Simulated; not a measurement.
**The vacancy V_C in C (Fd-3m) at charge 0**

Aim: the structure, spin and electronic states of V_C in C (Fd-3m) with charge 0. The model is a cell of 64 host atoms with 1 C taken out.

Calculated with an electronic-structure code; plane-wave PAW DFT, r2SCAN; relaxation and single points of a defect supercell.

## Step 1: Starting point

The cell holds 63 atoms: 63 C. Its edges and angles: a = 7.120 Å, b = 7.120 Å, c = 7.120 Å, α = 90.0°, β = 90.0°, γ = 90.0°. It derives from C (space group Fd-3m). Nearest the centre at fractional (0.500, 0.500, 0.500): C60 at 1.54 Å, C16 at 1.54 Å, C38 at 1.54 Å, C23 at 1.54 Å, C42 at 2.52 Å, C44 at 2.52 Å, C28 at 2.52 Å, C27 at 2.52 Å.

Screening for the image-charge correction: ε∞ = 5.88, ε0 = 5.88, computed on the host (DFPT, PBEsol, on the r2SCAN cell), and a cell off the functional's own equilibrium shifts the ionic part.

The cell's shortest repeat is 7.1 Å.

The run is spin-polarised, with the moment locked to 2 μB.

## Step 2: Relaxing the atoms, r2SCAN

Random displacements of about 0.05 Å break the site symmetry at the start, so that the relaxation can reach a distorted minimum if there is one. Forces are taken at the zone centre alone. The moment is locked at 2 μB to get this spin state; other moments, where tried, are runs of their own.

Contents of q0_M2.relax_smeared/input.yaml:

```yaml
crystal:
  lattice:
    - [7.12034604, 0.0, 0.0]
    - [0.0, 7.12034604, 0.0]
    - [0.0, 0.0, 7.12034604]
  atoms:
    - { symbol: C, position: [0.0, 0.0, 0.0] }
    - { symbol: C, position: [0.0, 0.25, 0.25] }
    - { symbol: C, position: [0.25, 0.0, 0.25] }
    - { symbol: C, position: [0.25, 0.25, 0.0] }
    - { symbol: C, position: [0.125, 0.125, 0.125] }
    - { symbol: C, position: [0.125, 0.375, 0.375] }
    - { symbol: C, position: [0.375, 0.125, 0.375] }
    - { symbol: C, position: [0.375, 0.375, 0.125] }
    - { symbol: C, position: [0.0, 0.0, 0.5] }
    - { symbol: C, position: [0.0, 0.25, 0.75] }
    - { symbol: C, position: [0.25, 0.0, 0.75] }
    - { symbol: C, position: [0.25, 0.25, 0.5] }
    - { symbol: C, position: [0.125, 0.125, 0.625] }
    - { symbol: C, position: [0.125, 0.375, 0.875] }
    - { symbol: C, position: [0.375, 0.125, 0.875] }
    - { symbol: C, position: [0.375, 0.375, 0.625] }
    - { symbol: C, position: [0.0, 0.5, 0.0] }
    - { symbol: C, position: [0.0, 0.75, 0.25] }
    - { symbol: C, position: [0.25, 0.5, 0.25] }
    - { symbol: C, position: [0.25, 0.75, 0.0] }
    - { symbol: C, position: [0.125, 0.625, 0.125] }
    - { symbol: C, position: [0.125, 0.875, 0.375] }
    - { symbol: C, position: [0.375, 0.625, 0.375] }
    - { symbol: C, position: [0.375, 0.875, 0.125] }
    - { symbol: C, position: [0.0, 0.5, 0.5] }
    - { symbol: C, position: [0.0, 0.75, 0.75] }
    - { symbol: C, position: [0.25, 0.5, 0.75] }
    - { symbol: C, position: [0.25, 0.75, 0.5] }
    - { symbol: C, position: [0.125, 0.625, 0.625] }
    - { symbol: C, position: [0.125, 0.875, 0.875] }
    - { symbol: C, position: [0.375, 0.625, 0.875] }
    - { symbol: C, position: [0.375, 0.875, 0.625] }
    - { symbol: C, position: [0.5, 0.0, 0.0] }
    - { symbol: C, position: [0.5, 0.25, 0.25] }
    - { symbol: C, position: [0.75, 0.0, 0.25] }
    - { symbol: C, position: [0.75, 0.25, 0.0] }
    - { symbol: C, position: [0.625, 0.125, 0.125] }
    - { symbol: C, position: [0.625, 0.375, 0.375] }
    - { symbol: C, position: [0.875, 0.125, 0.375] }
    - { symbol: C, position: [0.875, 0.375, 0.125] }
    - { symbol: C, position: [0.5, 0.0, 0.5] }
    - { symbol: C, position: [0.5, 0.25, 0.75] }
    - { symbol: C, position: [0.75, 0.0, 0.75] }
    - { symbol: C, position: [0.75, 0.25, 0.5] }
    - { symbol: C, position: [0.625, 0.125, 0.625] }
    - { symbol: C, position: [0.625, 0.375, 0.875] }
    - { symbol: C, position: [0.875, 0.125, 0.875] }
    - { symbol: C, position: [0.875, 0.375, 0.625] }
    - { symbol: C, position: [0.5, 0.5, 0.0] }
    - { symbol: C, position: [0.5, 0.75, 0.25] }
    - { symbol: C, position: [0.75, 0.5, 0.25] }
    - { symbol: C, position: [0.75, 0.75, 0.0] }
    - { symbol: C, position: [0.625, 0.625, 0.125] }
    - { symbol: C, position: [0.625, 0.875, 0.375] }
    - { symbol: C, position: [0.875, 0.625, 0.375] }
    - { symbol: C, position: [0.875, 0.875, 0.125] }
    - { symbol: C, position: [0.5, 0.75, 0.75] }
    - { symbol: C, position: [0.75, 0.5, 0.75] }
    - { symbol: C, position: [0.75, 0.75, 0.5] }
    - { symbol: C, position: [0.625, 0.625, 0.625] }
    - { symbol: C, position: [0.625, 0.875, 0.875] }
    - { symbol: C, position: [0.875, 0.625, 0.875] }
    - { symbol: C, position: [0.875, 0.875, 0.625] }
  host:
    repeats: [2, 2, 2]
    atoms:
      - { symbol: C, position: [0.0, 0.0, 0.0] }
      - { symbol: C, position: [0.0, 0.5, 0.5] }
      # ... 6 more atoms of the perfect host
basis:
  ecutwfc: 500
  xc_grid: 2
hamiltonian:
  xc: r2scan
kpoints:
  mp_grid: { grid: [1, 1, 1] }
magnetization:
  spin_polarized: true
  initial_magnetization: 2
  spin_locking: { lock_magnetization: hard }
scf:
  occupations: { method: fermi_dirac, width: 0.01 }
  max_iter: 60
output:
  forces: true
  charged_corrections:
    epsilon: 5.88
    static_epsilon: 5.88
    defect_position: [0.5, 0.5, 0.5]
relax:
  f_tol: 0.01
  max_steps: 80
  random_displacement: { amplitude: 0.05, seed: 1854 }
checkpoint:
  write: "../q0_M2.relax_smeared.run"
  compress: false
  write_wavefunctions: true
  write_every: 100000
```

Command:

```
$ dft run input.yaml --threads 4 --pin off --max-ram 9420MiB --backend cpu --events-out ev --progress --plain --runs-dir out
```

Numbers of over 12 decimals in the logs are rounded to 6 here.

The log of the run:

```text
[... repeated set-up lines and file paths are left out, and long positions are rounded to six places ...]
Warning: This run holds its total moment fixed (magnetization.spin_locking.lock_magnetization: hard) and mixes its density by anderson or broyden (scf.mixing.algorithm, typed or taken by auto). [...]
Engine: dft, aarch64-unknown-linux-gnu
Pseudopotentials: kind: paw
Pseudopotential: C, paw, valence charge 4, recommended cutoff 500 eV (meta_gga), C.paw
Functional definition: r2SCAN
  parameter k0 = 0.174
  parameter k1 = 0.065
  parameter a1 = 4.9479
  exchange = r2scan_x(k0 = k0, k1 = k1, a1 = a1)
  correlation = r2scan_c
Crystal: 63 atoms, lattice volume = 360.997 Å³
Basis set: ecut = 500 eV, 9093 PW (Γ), exchange–correlation on 108×108×108 points (8 copies of the dense FFT grid, shifted against one another)
Bands: 190, of which v1, the nominal top of the filled ones, is band 126 counted from 1 (125 counted from 0)
Symmetry: 1 space group operations
k-points: 1
Non-local potential: C, projectors of the file, l = 0: 2, l = 1: 2, l = 2: 1
PAW form: soft (Blöchl's): semilocal exchange-correlation on the pseudo side does not see the compensation charge
PAW frozen core: C, regenerated for the run's functional (the file was generated under x = pbe(κ = 0.804, μ = 0.219515), c = pbe(β = 0.066725))
PAW one-centre angular grid: C, 302 points (default); XC on 239 of its mesh's 2573 points in the sphere
Initial density: superposition of atomic densities (chi_scale 0.1, normalization cell)
Starting moments: Σ|m| = 2 μB on 63 of 63 sites
Initial wavefunctions: pseudopotential atomic-orbital guess
Functional: x = r2scan, c = r2scan; τ floored in thin density (d = 2e-4 eV/Å³)
SCF iter   1: F=—  HF=-15836.768915 eV  |F-HF|=—  |Δ(HF+E_count)|=         —  Δρ=7.04e-2 (↑7.04e-2 ↓7.00e-2)  dr2=4.85e1  dr2_τ=3.84e0  dr2_m=4.95e-1  M=2.000 μB ∫|m|=2.002 μB  β_m=1.20  ethr=3.10e-3  ⟨swp⟩=6.0  Hψ=1406  notcnv=0  defer=100
preconditioner: auto → Resta (q_TF=auto, 2.570 Å⁻¹)  ε∞=3.9  [insulator: Δε(μ)=0.220 eV  Ē_g=18.089 eV  σ=0.010 eV  W_gap=1.00  n_scr=92 (ndim 8)  ℏωp=31.0 eV  f_vac=0.000  D(μ)=0.00/eV (n_scr^D=0)  ε∞_Penn≈3.9]
spin=Collinear: Resta preconditioning applied to the charge; magnetization (m = ρ↑ − ρ↓) channel mixes plain (no charge-response kernel on spin).
SCF iter   2: F=—  HF=-15835.055178 eV  |F-HF|=—  |Δ(HF+E_count)|=    1.71e0  Δρ=5.10e-2 (↑5.08e-2 ↓5.10e-2)  dr2=2.62e1  dr2_τ=1.39e-1  dr2_m=2.54e-2  M=2.000 μB ∫|m|=2.278 μB  β_m=1.20  ethr=3.10e-3  ⟨swp⟩=3.0  Hψ=683  notcnv=0  defer=115  κ⁻¹=1.0e0(r=1)
SCF iter   3: F=—  HF=-15832.680737 eV  |F-HF|=—  |Δ(HF+E_count)|=    2.37e0  Δρ=2.30e-2 (↑2.30e-2 ↓2.29e-2)  dr2=5.56e0  dr2_τ=3.32e-2  dr2_m=2.26e-2  M=2.000 μB ∫|m|=2.554 μB  β_m=1.20  ethr=3.10e-3  ⟨swp⟩=3.0  Hψ=594  notcnv=0  defer=115  κ⁻¹=2.1e-1(r=2)
SCF iter   4: F=—  HF=-15831.990150 eV  |F-HF|=—  |Δ(HF+E_count)|=   6.91e-1  Δρ=5.07e-3 (↑4.88e-3 ↓5.07e-3)  dr2=2.00e-1  dr2_τ=4.53e-3  dr2_m=5.86e-3  M=2.000 μB ∫|m|=2.664 μB  β_m=1.20  ethr=2.20e-3  ⟨swp⟩=3.0  Hψ=619  notcnv=0  defer=115  κ⁻¹=8.4e-3(r=3)
SCF iter   5: F=—  HF=-15832.128234 eV  |F-HF|=—  |Δ(HF+E_count)|=   1.38e-1  Δρ=2.91e-3 (↑2.91e-3 ↓2.84e-3)  dr2=4.86e-2  dr2_τ=1.20e-3  dr2_m=5.48e-4  M=2.000 μB ∫|m|=2.572 μB  β_m=1.20  ethr=7.93e-5  ⟨swp⟩=3.0  Hψ=498  notcnv=0  defer=115  κ⁻¹=1.4e-3(r=4)
SCF iter   6: F=—  HF=-15832.185876 eV  |F-HF|=—  |Δ(HF+E_count)|=   5.76e-2  Δρ=1.65e-3 (↑1.65e-3 ↓1.60e-3)  dr2=1.42e-2  dr2_τ=4.13e-4  dr2_m=3.14e-4  M=2.000 μB ∫|m|=2.569 μB  β_m=1.20  ethr=1.93e-5  ⟨swp⟩=2.5  Hψ=507  notcnv=0  defer=115  κ⁻¹=4.0e-4(r=5)
SCF iter   7: F=—  HF=-15832.203035 eV  |F-HF|=—  |Δ(HF+E_count)|=   1.72e-2  Δρ=6.72e-4 (↑6.72e-4 ↓6.69e-4)  dr2=2.44e-3  dr2_τ=7.31e-5  dr2_m=4.69e-5  M=2.000 μB ∫|m|=2.577 μB  β_m=1.20  ethr=5.65e-6  ⟨swp⟩=2.5  Hψ=511  notcnv=0  defer=115  κ⁻¹=8.9e-5(r=6)
SCF iter   8: F=—  HF=-15832.204778 eV  |F-HF|=—  |Δ(HF+E_count)|=   1.74e-3  Δρ=2.18e-4 (↑2.16e-4 ↓2.18e-4)  dr2=2.82e-4  dr2_τ=7.48e-6  dr2_m=3.56e-5  M=2.000 μB ∫|m|=2.569 μB  β_m=1.20  ethr=9.67e-7  ⟨swp⟩=2.0  Hψ=567  notcnv=0  defer=115  κ⁻¹=1.5e-5(r=7)
SCF iter   9: F=—  HF=-15832.205059 eV  |F-HF|=—  |Δ(HF+E_count)|=   2.80e-4  Δρ=1.06e-4 (↑1.06e-4 ↓9.37e-5)  dr2=6.97e-5  dr2_τ=1.57e-6  dr2_m=1.00e-5  M=2.000 μB ∫|m|=2.562 μB  β_m=1.20  ethr=1.12e-7  ⟨swp⟩=2.5  Hψ=518  notcnv=0  defer=115  κ⁻¹=2.4e-6(r=8)
SCF iter  10: F=—  HF=-15832.205185 eV  |F-HF|=—  |Δ(HF+E_count)|=   1.26e-4  Δρ=4.12e-5 (↑3.80e-5 ↓4.12e-5)  dr2=1.42e-5  dr2_τ=1.87e-7  dr2_m=3.82e-7  M=2.000 μB ∫|m|=2.558 μB  β_m=1.20  ethr=2.77e-8  ⟨swp⟩=3.0  Hψ=578  notcnv=0  defer=115  κ⁻¹=6.7e-7(r=8)
SCF iter  11: F=—  HF=-15832.205210 eV  |F-HF|=—  |Δ(HF+E_count)|=   2.52e-5  Δρ=2.23e-5 (↑2.23e-5 ↓1.95e-5)  dr2=3.02e-6  dr2_τ=4.84e-8  dr2_m=2.42e-7  M=2.000 μB ∫|m|=2.558 μB  β_m=1.20  ethr=5.63e-9  ⟨swp⟩=2.5  Hψ=499  notcnv=0  defer=115  κ⁻¹=4.4e-7(r=8)
SCF iter  12: F=-15832.205220 eV  HF=-15832.205217 eV  |F-HF|=2.61e-6  |Δ(HF+E_count)|=   7.07e-6  Δρ=1.20e-5 (↑1.20e-5 ↓1.15e-5)  dr2=1.05e-6  dr2_τ=1.34e-8  dr2_m=4.97e-8  M=2.000 μB ∫|m|=2.558 μB  ethr=9.92e-10  ⟨swp⟩=4.0  Hψ=950  notcnv=0
SCF 1 converged in 12 iterations: F = -15832.205220 eV  dr2 = 1.05e-6
  greatest PAW one-centre occupation: 0.708 electrons in one spin orbital (limit 2), on the C atom at site 15 (counted from 0), in its partial waves of l = 0
relax step   1: F+E_penalty+E_count = -15832.20521971 eV  Δ(F+E_penalty+E_count) = +0.000e0 eV  max|allowed force component| = 4.520e0 eV/Å  Δτ_max = 0.0000 Å  (12 SCF iters, dr2 threshold 2.50e-6 eV, accepted)
[... the SCF cycles and remarks between the steps are left out from here to the last step ...]
relax step   2: F+E_penalty+E_count = -15835.79729685 eV  Δ(F+E_penalty+E_count) = -3.592e0 eV  max|allowed force component| = 2.219e0 eV/Å  Δτ_max = 0.1572 Å  (7 SCF iters, dr2 threshold 1.00e-4 eV, accepted)
relax step   3: F+E_penalty+E_count = -15836.60108864 eV  Δ(F+E_penalty+E_count) = -8.038e-1 eV  max|allowed force component| = 3.398e-1 eV/Å  Δτ_max = 0.0615 Å  (7 SCF iters, dr2 threshold 1.00e-4 eV, accepted)
relax step   4: F+E_penalty+E_count = -15836.55190734 eV  Δ(F+E_penalty+E_count) = +4.918e-2 eV  max|allowed force component| = 6.865e-1 eV/Å  Δτ_max = 0.0261 Å  (7 SCF iters, dr2 threshold 7.22e-6 eV, rejected (line search))
relax step   5: F+E_penalty+E_count = -15836.61574882 eV  Δ(F+E_penalty+E_count) = -1.466e-2 eV  max|allowed force component| = 8.075e-2 eV/Å  Δτ_max = 0.0127 Å  (9 SCF iters, accepted)
relax step   6: F+E_penalty+E_count = -15836.61676257 eV  Δ(F+E_penalty+E_count) = -1.014e-3 eV  max|allowed force component| = 9.401e-3 eV/Å  Δτ_max = 0.0066 Å  (6 SCF iters, dr2 threshold 4.08e-7 eV, accepted)
iter 1 solved again at ethr=1.29e-10 eV; its pass at ethr=3.10e-3 eV (dr2=3.25e-7 eV) is discarded
SCF iter   1: F=—  HF=-15836.616762 eV  |F-HF|=—  |Δ(HF+E_count)|=         —  Δρ=7.32e-6 (↑7.32e-6 ↓6.74e-6)  dr2=3.25e-7  dr2_τ=4.30e-9  dr2_m=1.07e-8  M=2.000 μB ∫|m|=2.959 μB  β_m=1.20  ethr=1.29e-10  ⟨swp⟩=1.0  Hψ=1058  notcnv=0  defer=112
SCF iter   2: F=—  HF=-15836.616763 eV  |F-HF|=—  |Δ(HF+E_count)|=   9.96e-8  Δρ=5.30e-6 (↑5.30e-6 ↓5.10e-6)  dr2=1.82e-7  dr2_τ=1.68e-9  dr2_m=1.11e-9  M=2.000 μB ∫|m|=2.959 μB  β_m=1.20  ethr=1.29e-10  ⟨swp⟩=2.0  Hψ=476  notcnv=0  defer=112  κ⁻¹=1.0e0(r=1)
SCF iter   3: F=-15836.616763 eV  HF=-15836.616763 eV  |F-HF|=1.66e-8  |Δ(HF+E_count)|=   1.05e-7  Δρ=1.78e-6 (↑1.68e-6 ↓1.78e-6)  dr2=2.10e-8  dr2_τ=3.08e-10  dr2_m=1.00e-9  M=2.000 μB ∫|m|=2.959 μB  ethr=3.97e-11  ⟨swp⟩=2.5  Hψ=1159  notcnv=0
SCF 7 converged in 3 iterations: F = -15836.616763 eV  dr2 = 2.10e-8
relax step   7: F+E_penalty+E_count = -15836.61676265 eV  Δ(F+E_penalty+E_count) = -7.254e-8 eV  max|allowed force component| = 9.728e-3 eV/Å  Δτ_max = 0.0000 Å  (3 SCF iters, accepted)
NSCF: frozen V_eff on 1 k-points
the band table was solved once a step of the walk had ended and its energy, with any forces and stress, was formed, with the checks that follow a solve (2009 applications of the Hamiltonian). They found nothing against the state; [...]
iter 1 solved again at ethr=8.32e-12 eV; its pass at ethr=3.10e-3 eV (dr2=2.10e-8 eV) is discarded
SCF iter   1: F=—  HF=-15836.616763 eV  |F-HF|=—  |Δ(HF+E_count)|=         —  Δρ=1.78e-6 (↑1.68e-6 ↓1.78e-6)  dr2=2.10e-8  dr2_τ=3.08e-10  dr2_m=9.98e-10  M=2.000 μB ∫|m|=2.959 μB  β_m=1.20  ethr=8.32e-12  ⟨swp⟩=1.0  Hψ=1058  notcnv=0
SCF iter   2: F=-15836.616763 eV  HF=-15836.616763 eV  |F-HF|=9.55e-9  |Δ(HF+E_count)|=   9.81e-9  Δρ=1.27e-6 (↑1.23e-6 ↓1.27e-6)  dr2=1.18e-8  dr2_τ=1.12e-10  dr2_m=8.88e-11  M=2.000 μB ∫|m|=2.959 μB  ethr=8.32e-12  ⟨swp⟩=3.0  Hψ=749  notcnv=0
SCF 8 converged in 2 iterations: F = -15836.616763 eV  dr2 = 1.18e-8
NSCF: frozen V_eff on 1 k-points
the band table was solved once a step of the walk had ended and its energy, with any forces and stress, was formed, with the checks that follow a solve (1396 applications of the Hamiltonian). They found nothing against the state; [...]
SCF converged after 2 iterations
Stability not checked: this state was not tested for a lower state beside it, because the mixer in use, unlike msr1, does not test its closes by its own steps (another_mixer; see scf.mixing.algorithm and scf.lower_state_search)
Magnetization: 2.0000 μB (127.0000 up, 125.0000 down)
Absolute magnetization: 2.9598 μB (∫|ρ↑−ρ↓|, with the PAW one-centre terms)
Spin contamination: 0.1244 ħ² per cell (⟨S²⟩ above its minimum at these occupations)
Per-site moments (μB) at R_I (Å): [(0.000808956, 0.636308), (-0.000573598, 0.634285), (-0.00234267, 0.634739), [... 60 left out ...]
Free energy (F): -15836.616763 eV
Harris-Foulkes:  -15836.616763 eV  (|F-HF|=9.55e-9)
Internal energy: -15836.616763 eV  (E = F + TS)
E sigma→0 (E₀):  -15836.616763 eV
Fermi energy:    14.611473 (↑ 14.611473, ↓ 13.930416) eV
--- Per-component energies (eV) ---
  E_band       = 913.271941
  E_kinetic    = 5825.355828
  E_local      = -4087.934733  (includes V_loc(G=0)·N_el)
  E_nonlocal   = 1657.848383
  E_hartree    = 943.755399
  E_xc         = -3019.100071
  E_vxc        = -4171.337975  (∫ρ·V_xc dr)
  E_paw        = -6348.597383  (= ΣΔE_a)
  E_vpaw       = -418.406648  (= ΣTr[D̂ρ^β])
  E_aug_tail   = 0.000267  (compensation charges beyond the density's cutoff)
  E_vtau       = 220.235684  (kinetic-family band-sum trace: ∫τ·v_τ [+ j·A + Jᵃ·Aᵃ] dr)
  E_ewald      = -10806.383709
  E_core_change = -1.560745  (= ΣΔE_core)
  E_smearing   = -0.000000  (= −TS)
  E_closure    = -0.000000  (closes the sum)
  Σ components = -15836.616763   (vs F -15836.616763, Δ=0.00e0)
--- Forces (eV/Å), atoms counted from 1 ---
  atom   1  C      0.00394902    -0.00162755    -0.00329903
  atom   2  C      0.00187848     0.00107071     0.00166880
  [... 9 atoms left out ...]
  atom  12  C     -0.00257049    -0.00014530     0.00030883
  [... 3 atoms left out ...]
  atom  16  C      0.00855472     0.00126934    -0.00819093
  [... 2 atoms left out ...]
  atom  19  C      0.00606647    -0.00423003     0.00312351
  [... 3 atoms left out ...]
  atom  23  C     -0.00203180     0.00452189     0.00240802
  [... 3 atoms left out ...]
  atom  27  C     -0.00051721     0.00057237    -0.00028778
  atom  28  C      0.00034215    -0.00289850    -0.00539549
  [... 9 atoms left out ...]
  atom  38  C      0.00026520    -0.00984245    -0.00150218
  [... 3 atoms left out ...]
  atom  42  C      0.00023765    -0.00065215     0.00481203
  [... 7 atoms left out ...]
  atom  50  C      0.00639464    -0.00564186     0.00276996
  [... 9 atoms left out ...]
  atom  60  C     -0.00129315     0.00718497     0.00539382
  [... 3 atoms left out ...]
  max |Σ_I F_I| component: 1.01e-2 eV/Å
--- Band table (eV) ---
  k-point 0 ↑: bands = ["-9.6160", "-7.3140", "-7.3137", "-7.3038", [... 182 left out ...] "24.3858", "24.4115", "24.5464", "24.5465"]
  k-point 0 ↓: bands = ["-9.5847", "-7.3084", "-7.2901", "-7.2898", [... 182 left out ...] "24.4930", "24.4939", "24.5885", "24.5886"]
--- Relaxed structure (7 steps of the walk, 6 accepted, 0 SCFs on fresh bases) ---
  F+E_penalty+E_count = -15836.61676265 eV   max|allowed force component| = 9.728e-3 eV/Å
  atoms:
    - { symbol: C, position: [0.000657, -0.000201, 0.000101] }
    - { symbol: C, position: [0.000707, 0.250194, 0.250496] }
    [... 9 atoms left out ...]
    - { symbol: C, position: [0.250780, 0.250086, 0.501390] }
    [... 3 atoms left out ...]
    - { symbol: C, position: [0.365343, 0.361768, 0.635408] }
    [... 2 atoms left out ...]
    - { symbol: C, position: [0.250758, 0.501100, 0.250357] }
    [... 3 atoms left out ...]
    - { symbol: C, position: [0.365416, 0.635017, 0.362078] }
    [... 3 atoms left out ...]
    - { symbol: C, position: [0.252181, 0.499588, 0.748578] }
    - { symbol: C, position: [0.252202, 0.748256, 0.499893] }
    [... 9 atoms left out ...]
    - { symbol: C, position: [0.634337, 0.366173, 0.366433] }
    [... 3 atoms left out ...]
    - { symbol: C, position: [0.499357, 0.250088, 0.749970] }
    [... 7 atoms left out ...]
    - { symbol: C, position: [0.499343, 0.749687, 0.250379] }
    [... 9 atoms left out ...]
    - { symbol: C, position: [0.638663, 0.634990, 0.635310] }
    [... 3 atoms left out ...]
```

Wall time 68 s (4 threads of Arm Neoverse V1, shared host); peak memory 0.92 GiB; 4.4 min of CPU time.

The steps of the relaxation:

```
step  energy less that of the first step (eV)  largest force component (eV/Å)
   1                                   0.0000                          4.5203
   2                                  -3.5921                          2.2186
   3                                  -4.3959                          0.3398
   4                                  -4.3467                          0.6865
   5                                  -4.4105                          0.0807
   6                                  -4.4115                          0.0094
   7                                  -4.4115                          0.0097
```

Relaxation step 4 was tried and not accepted.

The atoms that moved most (Å, from the sites as typed, ahead of the random displacement, the mean shift of all atoms taken out):

```
atom      dx      dy      dz  length
 C16  -0.073  -0.093   0.073   0.139
 C23  -0.072   0.072  -0.093   0.138
 C60   0.093   0.072   0.072   0.138
 C38   0.062  -0.062  -0.062   0.108
 C34  -0.008   0.022   0.022   0.032
 C44  -0.022   0.022   0.008   0.032
 C51  -0.022   0.008   0.022   0.032
 C57   0.002  -0.012  -0.012   0.017
```

The largest force component ends at 0.0097 eV/Å, within the tolerance of 0.01 eV/Å. The energy fell by 4.41 eV, counted from the randomly displaced start.

The atoms nearest to the centre after the run:

```
atom  distance (Å)
 C38         1.651
 C23         1.675
 C16         1.679
 C60         1.681
 C34         2.486
 C51         2.489
 C44         2.490
 C28         2.498
 C27         2.499
 C57         2.501
 C19         2.512
 C12         2.513
 C50         2.514
 C42         2.517
 C59         2.518
 C58         2.519
```

(Continued in part 2 of 2.)

[Logs are printed without paths, hosts, clocks, repeated set-up lines and the standing remarks that a program may print on its own settings, such as how far it seeks lower states.]

[Hosts, paths, dates, database ids (printed as entryN), source tags and the programs' standing remarks are cut or masked in the printed files.]

[A defect's name tells the site on which it was built; relaxed atoms can leave that site.]

[For some hosts the program warned that the k-mesh of the response run may be too coarse for force constants and the static dielectric constant; such warnings are not shown here.]
